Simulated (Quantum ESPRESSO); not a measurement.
**Band extrema and thermoelectric coefficients of NaHO**

How do electrons and holes move in NaHO? Find the band edges, their curvature and the transport coefficients against doping.

Program: Quantum ESPRESSO 7.5. Level of theory: DFT PBEsol, scalar-relativistic, plane waves, GBRV ultrasoft pseudopotentials. Results are calculated unless marked as measured.

### 1. The structure

The structure is trigonal, space group R3m (No. 160). Conventional cell: a = 3.811 Å, b = 3.811 Å, c = 7.622 Å, α = 90.00°, β = 90.00°, γ = 120.00°. Nearest to Na lie 3 H at 2.26 Å and 6 O at 2.44 to 2.65 Å. H has 1 O at 0.97 Å and 3 Na at 2.26 Å nearest. Nearest to O lie 1 H at 0.97 Å and 6 Na at 2.44 to 2.65 Å. Farther neighbours and most contacts between anions are not listed.

### 2. A first look on a coarse mesh

A coarse mesh with broad smearing shows cheaply whether there is a gap and how far the cell is from rest. The later settings follow from it.

File probe.in:

```
&CONTROL
  calculation = 'scf'
  prefix      = 'x'
  outdir      = './tmp'
  pseudo_dir  = './pseudo'
  tprnfor     = .true.
  tstress     = .true.
  verbosity   = 'high'
/
&SYSTEM
  ibrav       = 0
  nat         = 3
  ntyp        = 3
  ecutwfc     = 45.0
  ecutrho     = 270.0
  occupations = 'smearing'
  smearing    = 'gaussian'
  degauss     = 0.01
/
&ELECTRONS
  conv_thr         = 1.0d-07
  mixing_beta      = 0.7
  electron_maxstep = 100
/
ATOMIC_SPECIES
 Na     22.9898  Na.upf
 H       1.0080  H.upf
 O      15.9990  O.upf
CELL_PARAMETERS angstrom
     1.905653039    1.100229295    2.540512000
    -1.905653039    1.100229295    2.540512000
     0.000000000   -2.200458591    2.540512000
ATOMIC_POSITIONS crystal
 Na     0.014030000   0.014030000   0.014030000
 H      0.613306000   0.613306000   0.613306000
 O      0.485869000   0.485869000   0.485869000
K_POINTS automatic
 6 6 6 0 0 0
```

On the command line:

```bash
$ OMP_NUM_THREADS=1 mpirun -n 4 pw.x -nk 4 -in probe.in > probe.out
```

What it wrote:

```text
Program PWSCF v.7.5

     This program is part of the open-source Quantum ESPRESSO suite
     for quantum simulation of materials; please cite
         "P. Giannozzi et al., J. Phys.:Condens. Matter 21 395502 (2009);
         "P. Giannozzi et al., J. Phys.:Condens. Matter 29 465901 (2017);
         "P. Giannozzi et al., J. Chem. Phys. 152 154105 (2020);
     in publications or presentations arising from this work. More details at

     Message from routine setup:
     using ibrav=0 with symmetry is DISCOURAGED, use correct ibrav instead

     G-vector sticks info
     --------------------
     sticks:   dense  smooth     PW     G-vecs:    dense   smooth      PW
     Sum         813     541    173                16213     8817    1619

     Using Slab Decomposition

     bravais-lattice index     =            0
     lattice parameter (alat)  =       6.3513  a.u.
     unit-cell volume          =     215.6732 (a.u.)^3
     number of atoms/cell      =            3
     number of atomic types    =            3
     number of electrons       =        16.00
     number of Kohn-Sham states=           12
     kinetic-energy cutoff     =      45.0000  Ry
     charge density cutoff     =     270.0000  Ry
     scf convergence threshold =      1.0E-07
     mixing beta               =       0.7000
     number of iterations used =            8  plain     mixing
     Exchange-correlation= SLA  PW   PSX  PSC
                           (   1   4  10   8   0   0   0)

     celldm(1)=   6.351341  celldm(2)=   0.000000  celldm(3)=   0.000000
     celldm(4)=   0.000000  celldm(5)=   0.000000  celldm(6)=   0.000000

     crystal axes: (cart. coord. in units of alat)
               a(1) = (   0.566992   0.327353   0.755883 )
               a(2) = (  -0.566992   0.327353   0.755883 )
               a(3) = (   0.000000  -0.654706   0.755883 )

     reciprocal axes: (cart. coord. in units 2 pi/alat)
               b(1) = (  0.881846  0.509134  0.440985 )
               b(2) = ( -0.881846  0.509134  0.440985 )
               b(3) = (  0.000000 -1.018268  0.440985 )

     PseudoPot. # 1 for Na read from file:
     ./pseudo/Na.upf
     Pseudo is Ultrasoft, Zval =  9.0
     Using radial grid of  819 points,  5 beta functions with:
                l(1) =   0
                l(2) =   0
                l(3) =   1
                l(4) =   1
                l(5) =   2
     Q(r) pseudized with  8 coefficients,  rinner =    1.250   1.250   1.250
                                                       1.250   1.250

     PseudoPot. # 2 for H  read from file:
     ./pseudo/H.upf
     Pseudo is Ultrasoft, Zval =  1.0
     Using radial grid of  615 points,  2 beta functions with:
                l(1) =   0
                l(2) =   0
     Q(r) pseudized with  8 coefficients,  rinner =    0.700

     PseudoPot. # 3 for O  read from file:
     ./pseudo/O.upf
     Pseudo is Ultrasoft + core correction, Zval =  6.0
     Using radial grid of  737 points,  5 beta functions with:
                l(1) =   0
                l(2) =   0
                l(3) =   1
                l(4) =   1
                l(5) =   2
     Q(r) pseudized with  8 coefficients,  rinner =    0.900   0.900   0.900
                                                       0.900   0.900

     atomic species   valence    mass     pseudopotential
     Na                9.00    22.98980     Na( 1.00)
     H                 1.00     1.00800     H ( 1.00)
     O                 6.00    15.99900     O ( 1.00)

      6 Sym. Ops. (no inversion) found

                                    s                        frac. trans.

      isym =  1     identity

 cryst.   s( 1) = (     1          0          0      )
                  (     0          1          0      )
                  (     0          0          1      )

 cart.    s( 1) = (  1.0000000 -0.0000000 -0.0000000 )
                  (  0.0000000  1.0000000 -0.0000000 )
                  ( -0.0000000 -0.0000000  1.0000000 )

      isym =  2     120 deg rotation - cryst. axis [0,0,1]

 cryst.   s( 2) = (     0          1          0      )
                  (     0          0          1      )
                  (     1          0          0      )

 cart.    s( 2) = ( -0.5000000 -0.8660254 -0.0000000 )
                  (  0.8660254 -0.5000000 -0.0000000 )
                  (  0.0000000  0.0000000  1.0000000 )

      isym =  3     120 deg rotation - cryst. axis [0,0,-1]

 cryst.   s( 3) = (     0          0          1      )
                  (     1          0          0      )
                  (     0          1          0      )

 cart.    s( 3) = ( -0.5000000  0.8660254  0.0000000 )
                  ( -0.8660254 -0.5000000 -0.0000000 )
                  (  0.0000000 -0.0000000  1.0000000 )

      isym =  4     inv. 180 deg rotation - cart. axis [1,0,0]

 cryst.   s( 4) = (     0          1          0      )
                  (     1          0          0      )
                  (     0          0          1      )

 cart.    s( 4) = ( -1.0000000 -0.0000000 -0.0000000 )
                  ( -0.0000000  1.0000000 -0.0000000 )
                  (  0.0000000 -0.0000000  1.0000000 )

      isym =  5     inv. 180 deg rotation - cryst. axis [0,1,0]

 cryst.   s( 5) = (     1          0          0      )
                  (     0          0          1      )
                  (     0          1          0      )

 cart.    s( 5) = (  0.5000000  0.8660254  0.0000000 )
                  (  0.8660254 -0.5000000 -0.0000000 )
                  ( -0.0000000 -0.0000000  1.0000000 )

      isym =  6     inv. 180 deg rotation - cryst. axis [1,1,0]

 cryst.   s( 6) = (     0          0          1      )
                  (     0          1          0      )
                  (     1          0          0      )

 cart.    s( 6) = (  0.5000000 -0.8660254 -0.0000000 )
                  ( -0.8660254 -0.5000000 -0.0000000 )
                  (  0.0000000  0.0000000  1.0000000 )

   Cartesian axes

     site n.     atom                  positions (alat units)
         1        Na     tau(   1) = (  -0.0000000  -0.0000000   0.0318151  )
         2        H      tau(   2) = (   0.0000000  -0.0000000   1.3907631  )
         3        O      tau(   3) = (   0.0000000  -0.0000000   1.1017806  )

   Crystallographic axes

     site n.     atom                  positions (cryst. coord.)
         1        Na     tau(   1) = (  0.0140300  0.0140300  0.0140300  )
         2        H      tau(   2) = (  0.6133060  0.6133060  0.6133060  )
         3        O      tau(   3) = (  0.4858690  0.4858690  0.4858690  )

[...]
occupation numbers
[...]
k =-0.0000 0.6788-0.0735 (  1100 PWs)   bands (ev):

[...]
occupation numbers
[...]
k =-0.0000 0.5091 0.0000 (  1100 PWs)   bands (ev):

[...]
k =-0.0000 0.3394 0.0735 (  1088 PWs)   bands (ev):

[...]
k =-0.1470-0.0849 0.3675 (  1101 PWs)   bands (ev):

[...]
k =-0.1470 0.7637 0.0000 (  1105 PWs)   bands (ev):

[...]
k =-0.1470 0.5940 0.0735 (  1096 PWs)   bands (ev):

[...]
k =-0.1470 0.4243 0.1470 (  1102 PWs)   bands (ev):

[...]
k = 0.5879 0.3394-0.3675 (  1095 PWs)   bands (ev):

[...]
k = 0.5879 0.1697-0.2940 (  1091 PWs)   bands (ev):

[...]
k = 0.5879-0.0000-0.2205 (  1092 PWs)   bands (ev):

[...]
occupation numbers
[...]
k = 0.4409 0.2546-0.2205 (  1094 PWs)   bands (ev):

[...]
occupation numbers
[...]
k = 0.0000-0.0000 0.4410 (  1117 PWs)   bands (ev):

[...]
occupation numbers
[...]
k =-0.0000 0.8486 0.0735 (  1107 PWs)   bands (ev):

[...]
occupation numbers
[...]
k =-0.0000 0.6788 0.1470 (  1101 PWs)   bands (ev):

   -47.4492 -19.5916 -19.5721 -19.5491 -15.1312  -3.1023   0.4076   0.9615
     9.6370  11.1819  12.3627  15.1663

     occupation numbers
     1.0000   1.0000   1.0000   1.0000   1.0000   1.0000   1.0000   1.0000
     0.0000   0.0000   0.0000   0.0000

          k = 0.7349 0.4243-0.2940 (  1100 PWs)   bands (ev):

   -47.4484 -19.6150 -19.5524 -19.5506 -15.0816  -3.4463   0.8691   0.9025
     9.0037  11.1800  13.5152  14.8489

     occupation numbers
     1.0000   1.0000   1.0000   1.0000   1.0000   1.0000   1.0000   1.0000
     0.0000   0.0000   0.0000   0.0000

          k = 0.7349 0.2546-0.2205 (  1098 PWs)   bands (ev):

   -47.4487 -19.5963 -19.5616 -19.5581 -15.1079  -3.2482   0.6414   0.8207
     9.5905  11.4694  12.4163  14.3420

     occupation numbers
     1.0000   1.0000   1.0000   1.0000   1.0000   1.0000   1.0000   1.0000
     0.0000   0.0000   0.0000   0.0000

          k =-0.0000 0.0000-0.6615 (  1108 PWs)   bands (ev):

   -47.4480 -19.6290 -19.5481 -19.5481 -15.0440  -3.6107   0.9632   0.9632
     8.6197  11.3251  14.6526  14.6526

     occupation numbers
     1.0000   1.0000   1.0000   1.0000   1.0000   1.0000   1.0000   1.0000
     0.0000   0.0000   0.0000   0.0000

     the Fermi energy is     3.3594 ev

!    total energy              =    -128.67734454 Ry
     estimated scf accuracy    <       0.00000004 Ry
     smearing contrib. (-TS)   =      -0.00000000 Ry
     internal energy E=F+TS    =    -128.67734454 Ry

     The total energy is F=E-TS. E is the sum of the following terms:
     one-electron contribution =     -83.75451652 Ry
     hartree contribution      =      47.17115455 Ry
     xc contribution           =     -22.08923354 Ry
     ewald contribution        =     -70.00474903 Ry

     convergence has been achieved in   7 iterations

     Forces acting on atoms (cartesian axes, Ry/au):

     atom    1 type  1   force =    -0.00000000   -0.00000000    0.00303436
     atom    2 type  2   force =    -0.00000000    0.00000000    0.02417895
     atom    3 type  3   force =    -0.00000000    0.00000000   -0.02721331
     The non-local contrib.  to forces
     atom    1 type  1   force =    -0.00000000    0.00000000   -0.17408619
     atom    2 type  2   force =    -0.00000000    0.00000000   -0.23086530
     atom    3 type  3   force =     0.00000000   -0.00000000    1.49348138
     The ionic contribution  to forces
     atom    1 type  1   force =    -0.00000000    0.00000000   -0.29220357
     atom    2 type  2   force =    -0.00000000   -0.00000000    2.90785474
     atom    3 type  3   force =     0.00000000   -0.00000000   -2.61565117
     The local contribution  to forces
     atom    1 type  1   force =    -0.00000000    0.00000000    0.46929664
     atom    2 type  2   force =     0.00000000    0.00000000   -2.65274880
     atom    3 type  3   force =    -0.00000000    0.00000000    1.10161139
     The core correction contribution to forces
     atom    1 type  1   force =     0.00000000    0.00000000    0.00000000
     atom    2 type  2   force =     0.00000000    0.00000000    0.00000000
     atom    3 type  3   force =    -0.00000000    0.00000000   -0.00668213
     The Hubbard contrib.    to forces
     atom    1 type  1   force =     0.00000000    0.00000000    0.00000000
     atom    2 type  2   force =     0.00000000    0.00000000    0.00000000
     atom    3 type  3   force =     0.00000000    0.00000000    0.00000000
     The SCF correction term to forces
     atom    1 type  1   force =     0.00000000   -0.00000000    0.00005668
     atom    2 type  2   force =    -0.00000000    0.00000000   -0.00003248
     atom    3 type  3   force =     0.00000000    0.00000000    0.00005643

     Total force =     0.036529     Total SCF correction =     0.000086

     Computing stress (Cartesian axis) and pressure

          total   stress  (Ry/bohr**3)                   (kbar)     P=      -10.51
  -0.00014411   0.00000000  -0.00000000          -21.20        0.00       -0.00
  -0.00000000  -0.00014411  -0.00000000           -0.00      -21.20       -0.00
  -0.00000000  -0.00000000   0.00007394           -0.00       -0.00       10.88

     kinetic stress (kbar)  15299.98      0.00      0.00
                                0.00  15299.98      0.00
                                0.00      0.00  14225.06

     local   stress (kbar)  21153.04     -0.00     -0.00
                               -0.00  21153.04      0.00
                               -0.00      0.00  22842.73

     nonloc. stress (kbar) -26650.99     -0.00      0.00
                               -0.00 -26650.99     -0.00
                               -0.00     -0.00 -26843.47

     hartree stress (kbar)  11161.50      0.00     -0.00
                                0.00  11161.50     -0.00
                               -0.00     -0.00   9851.21

     exc-cor stress (kbar)  -4578.87      0.00      0.00
                                0.00  -4578.87     -0.00
                                0.00     -0.00  -4574.70

     corecor stress (kbar)   -185.27      0.00     -0.00
                                0.00   -185.27      0.00
                               -0.00      0.00   -182.70

     ewald   stress (kbar) -16220.59     -0.00     -0.00
                               -0.00 -16220.59     -0.00
                               -0.00     -0.00 -15307.24

     hubbard stress (kbar)      0.00      0.00      0.00
                                0.00      0.00      0.00
                                0.00      0.00      0.00

     DFT-D   stress (kbar)      0.00      0.00      0.00
[...]
XDM     stress (kbar)      0.00      0.00      0.00
[...]
dft-nl  stress (kbar)      0.00      0.00      0.00
                                0.00      0.00      0.00
                                0.00      0.00      0.00

     TS-vdW  stress (kbar)      0.00      0.00      0.00
                                0.00      0.00      0.00
                                0.00      0.00      0.00

     MDB     stress (kbar)      0.00      0.00      0.00
                                0.00      0.00      0.00
                                0.00      0.00      0.00

     3D-RISM stress (kbar)      0.00      0.00      0.00
                                0.00      0.00      0.00
                                0.00      0.00      0.00

     Writing all to output data dir ./tmp/x.save/ :
     XML data file, charge density, pseudopotentials, collected wavefunctions

   JOB DONE.
```

Wall time 2.2 s (4 MPI ranks of AMD EPYC 9R45 (Zen 5), shared host); peak memory 0.08 GiB; 7.5 s of CPU time.

A gap read on the k-mesh alone can miss the band edges.

Numbers from this step:

| Item | Value |
| --- | --- |
| free energy | -1750.7445 eV |
| energy per atom | -583.5815 eV |
| volume per atom | 10.65 Å³ |
| pressure | -1.051 GPa |
| gap on the ground-state mesh | 3.206 eV |

Force by atom:

| atom | x (eV/Å) | y (eV/Å) | z (eV/Å) | size |
| --- | --- | --- | --- | --- |
| Na1 | 0.000 | 0.000 | 0.078 | 0.078 |
| H2 | 0.000 | 0.000 | 0.622 | 0.622 |
| O3 | 0.000 | 0.000 | -0.700 | 0.700 |

The cell starts stretched (-1.1 GPa), and the mesh shows a gap of 3.21 eV.

(Continued in part 2 of 5.)

[Launcher and loader lines and one remark on files are left out of these logs.]

[Logs are printed without paths, hosts, clocks, repeated set-up lines and the standing remarks that a program may print on its own settings, such as how far it seeks lower states.]

[Hosts, paths, dates, database ids (printed as entryN), source tags and the programs' standing remarks are cut or masked in the printed files.]
